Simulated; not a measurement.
# Bands by layer and vacuum level of bilayer Se3Br, part 4 of 4

How far below the vacuum do the levels of bilayer Se3Br lie, and where along the normal do they sit?

DFT, PBE, plane-wave PAW, default files, scalar-relativistic.

So far, work function, upper face (eV): step 3 (relaxation) 5.55; step 4 (bands by layer) 5.49.

In doubt: the core-hole state may not be the lowest (step 5), which bears on core levels.

### Step 5. Core levels by total-energy differences (continued)

The Se 3d lines of the listed atoms alone (other atoms of the cell aren't counted), as Gaussians 0.3 eV wide, no depth weighting. The intensity by Se 3d level; read off at these points:

| Se 3d level (eV) | intensity (%) |
| --- | --- |
| 52.00 | 7.5e-4 |
| 52.10 | 0.0252 |
| 52.20 | 0.449 |
| 52.30 | 4.32 |
| 52.40 | 22.7 |
| 52.50 | 64.1 |
| 52.60 | 98.2 |
| 52.63 | 99.2 |
| 52.70 | 83.1 |
| 52.80 | 48.6 |
| 52.90 | 53.4 |
| 53.00 | 89.6 |
| 53.06 | 99.9 |
| 53.10 | 96.0 |
| 53.20 | 62.8 |
| 53.30 | 46.4 |
| 53.40 | 61.4 |
| 53.47 | 66.9 |
| 53.50 | 64.2 |
| 53.60 | 41.2 |
| 53.70 | 29.9 |
| 53.80 | 48.9 |
| 53.90 | 66.4 |
| 54.00 | 50.4 |
| 54.10 | 20.8 |
| 54.20 | 4.65 |
| 54.30 | 0.564 |
| 54.40 | 0.0363 |
| 54.50 | 0.00132 |

The starting moments have collapsed: the run ends non-magnetic.

### Step 6. Other settings: basis.ecutrho_ratio = 8

This step: DFT, PBE, plane-wave PAW, default files, scalar-relativistic; changed: basis.ecutrho_ratio = 8.

System of this step: Se3Br. The cell holds 4 atoms: 1 Br and 3 Se. Cell: a = 3.802 Å, b = 3.802 Å, c = 19.241 Å, α = 90.0°, β = 90.0°, γ = 90.0°. It derives from Se3Br. How the cell was made: sheets cut from a layered crystal; 2 sheets. Regions: L1, 2 atoms (1 Se and 1 Br); L2, 2 atoms (2 Se). Vacuum lies along c.

Some settings are changed to see whether the read-outs move.

input.yaml reads:

```yaml
crystal:
  lattice:
    - [3.802484, 0.0, 0.0]
    - [0.0, 3.802484, 0.0]
    - [0.0, 0.0, 19.24095]
  atoms:
    - { symbol: Br, position: [0.5, 0.5, 0.6002976301], spin: 0.3 }
    - { symbol: Se, position: [0.0, 0.0, 0.5886433554], spin: 0.3 }
    - { symbol: Se, position: [0.0, 0.5, 0.4055295072], spin: 0.3 }
    - { symbol: Se, position: [0.5, 0.0, 0.4055295072], spin: 0.3 }
magnetization:
  spin_polarized: true
kpoints:
  mp_grid: { grid: [10, 10, 1] }
scf:
  occupations: { method: fermi_dirac, width: 0.05 }
  n_extra_bands: 8
hamiltonian:
  xc: pbe
  pseudopotentials: { kind: paw }
output:
  forces: true
  write_potential: true
  volumetric_format: []
  dos:
    projected: true
    de: 0.05
    e_range: [-30, 12]
    method: { smearing: { sigma: 0.15, scheme: gaussian } }
efield:
  axis: 3
  dipole_correction: true
basis:
  ecutrho_ratio: 8
```

The run is started by

```sh
$ dft run input.yaml --threads 4 --pin off --max-ram 8192MiB --backend cpu --events-out ev --progress --plain --runs-dir out
```

Numbers of over 12 decimals in the logs are rounded to 6 here.

The log of the run:

```text
[...]
Crystal: 4 atoms, lattice volume = 278.203 Å³
Basis set: ecut = 420 eV, 5425 PW (Γ), exchange–correlation on 72×72×384 points (8 copies of the dense FFT grid, shifted against one another)
Bands: 36, of which v1, the nominal top of the filled ones, is band 28 counted from 1 (27 counted from 0)
Symmetry: 8 space group operations
k-points: 21 of 100
[...]
Starting moments: Σ|m| = 1.2 μB on 4 of 4 sites
[...]
SCF iter  15: F=-19189.179459 eV  HF=-19189.179459 eV  |F-HF|=1.89e-10  |Δ(HF+E_count)|=  2.18e-11  Δρ=2.98e-7 (↑2.98e-7 ↓2.11e-7)  dr2=1.22e-9  dr2_m=3.96e-11  M=0.000 μB ∫|m|=0.000 μB  ethr=1.29e-11  p=0.016 e·Å  D=1.03e-2 V/Å  ΔV_dip=-0.20 eV  dr2_dipole=9.54e-11  V_vac-E_F(+/−)=5.49/5.69 eV  ⟨swp⟩=9.0  Hψ=7738  notcnv=0
SCF 1 converged in 15 iterations: F = -19189.179459 eV  dr2 = 1.22e-9
[...]
WARN: The output density's exchange-correlation potential varies sharply where the density is thin. Do not read a vacuum level from v_tot or v_xc, or from such a field of the output density. On a cell that repeats whose density bears no net charge and no dipole along the vacuum's axis use v_es (v_loc + v_h of the components); under efield.dipole_correction with no amplitude use v_es + v_field, which holds any externa [...]
SCF converged after 15 iterations
Magnetization: 0.0000 μB (27.5000 up, 27.5000 down)
Absolute magnetization: 0.0000 μB (∫|ρ↑−ρ↓|, with the PAW one-centre terms)
[...]
Per-site moments (μB) at R_I (Å): [(3.876183555554473e-6, 1.112965), (1.0714776162836537e-5, 1.112965), (1.7072191741553133e-6, 1.109114), (1.7072191741344938e-6, 1.109114)]
Free energy (F): -19189.179459 eV
[...]
Internal energy: -19189.148150 eV  (E = F + TS)
E sigma→0 (E₀):  -19189.163804 eV
Entropy (-TS):   -0.031309 eV (-7.827 meV/atom)
Fermi energy:    -0.978407 eV
Dipole field:    D = 0.010321 V/Å  (p = 0.015868 e·Å, saw-weighted, corrected)
Work function:   Φ+ = 5.4939 eV   Φ− = 5.6925 eV
[...]
--- Forces (eV/Å), atoms counted from 1 ---
  atom   1  Br     0.00000000    -0.00000000     0.13864902
  atom   2  Se     0.00000000    -0.00000000     0.02521011
  atom   3  Se    -0.00000000     0.00000000    -0.08192677
  atom   4  Se    -0.00000000     0.00000000    -0.08192677
  max |Σ_I F_I| component: 5.60e-6 eV/Å
--- Band table (eV; the first three rows and the last of 42) ---
  k-point 0 ↑: bands = [... 24 lower, -4.1966, -0.7861, 0.1874, 1.3352, 1.3352, 2.6401, 2.6401, 3.4320, ... 4 higher]
  k-point 1 ↑: bands = [... 24 lower, -4.1213, -0.9181, 0.0278, 0.9362, 1.0105, 2.1328, 2.2554, 3.5440, ... 4 higher]
  k-point 2 ↑: bands = [... 24 lower, -3.9024, -1.3178, -0.3879, 0.0104, 0.2365, 1.0214, 1.3392, 3.8470, ... 4 higher]
  k-point 20 ↓: bands = [... 24 lower, -2.0271, -2.0271, -1.8819, 2.4518, 2.4518, 4.4082, 4.4109, 4.8752, ... 4 higher]
```

Elapsed: 13 s, on 4 threads of AMD EPYC 7B13 (Zen 3), shared host; peak memory 0.98 GiB.

This step gave:

```yaml
free_energy: -19189.1795 eV
energy_at_zero_smearing: -19189.1638 eV
smearing_term_ts: 0.03131 eV
fermi_energy: -0.9784 eV
symmetry_operations: 8
work_function_upper_face: 5.494 eV
work_function_lower_face: 5.692 eV
```

The work function move by 0.00 eV at most against the base run, so this change doesn't matter for them.

### Step 7. Outcome

```
work function                                                   : 5.49 eV (other face 5.69 eV)
Se core shifts among the listed atoms, from the last listed one : -0.44 to +0.00 eV
```

What this shows: The Fermi level of bilayer Se3Br lies 5.49 eV (other face 5.69 eV) below the vacuum. Core shifts: Se -0.44 to +0.00 eV. Among the sites run, the most bound Se 3d level is that of Se9 (layer 2), bonded to 4 Se; the least bound, 0.44 eV shallower, that of Se5 (layer 1), bonded to 4 Br. Electronegativity alone would give the other order, so something outweighs it here, such as the screening of the hole. At 21.2 eV the valence spectrum has its highest listed peaks within 10.6 eV at 0.7 eV (Se 4p), 1.1 eV (Se 4p), 3.1 eV (Br 4p), 4.2 eV (Br 4p) and 5.2 eV (Br 4p). At 1486.7 eV the valence spectrum has its highest listed peaks within 13 eV at 0.7 eV (Se 4p), 1.2 eV (Se 4p), 3.1 eV (Br 4p), 4.2 eV (mixed, Br 4p leading) and 12.3 eV (Se 4s). The shell named is the one with most of the intensity, cross sections included, not always the one with most states there. In the main run, from 1486.7 eV towards hard X-rays the Se 4s share grows by 16 points, as its cross section falls more slowly with photon energy than those of the shells it gains on. The structure comes from a computed Materials Project entry, not from a measurement. Small or evenly spaced maxima in the DOS and spectra can be ripples of the k-mesh.

[Logs are printed without paths, hosts, clocks, repeated set-up lines and the standing remarks that a program may print on its own settings, such as how far it seeks lower states.]

[Hosts, paths, dates, database ids (printed as entryN), source tags and the programs' standing remarks are cut or masked in the printed files.]

[Maps of the electrostatic potential energy from the program leave out the sawtooth potential of an applied field or a dipole correction, so their vacuum need not be flat; work functions include it.]
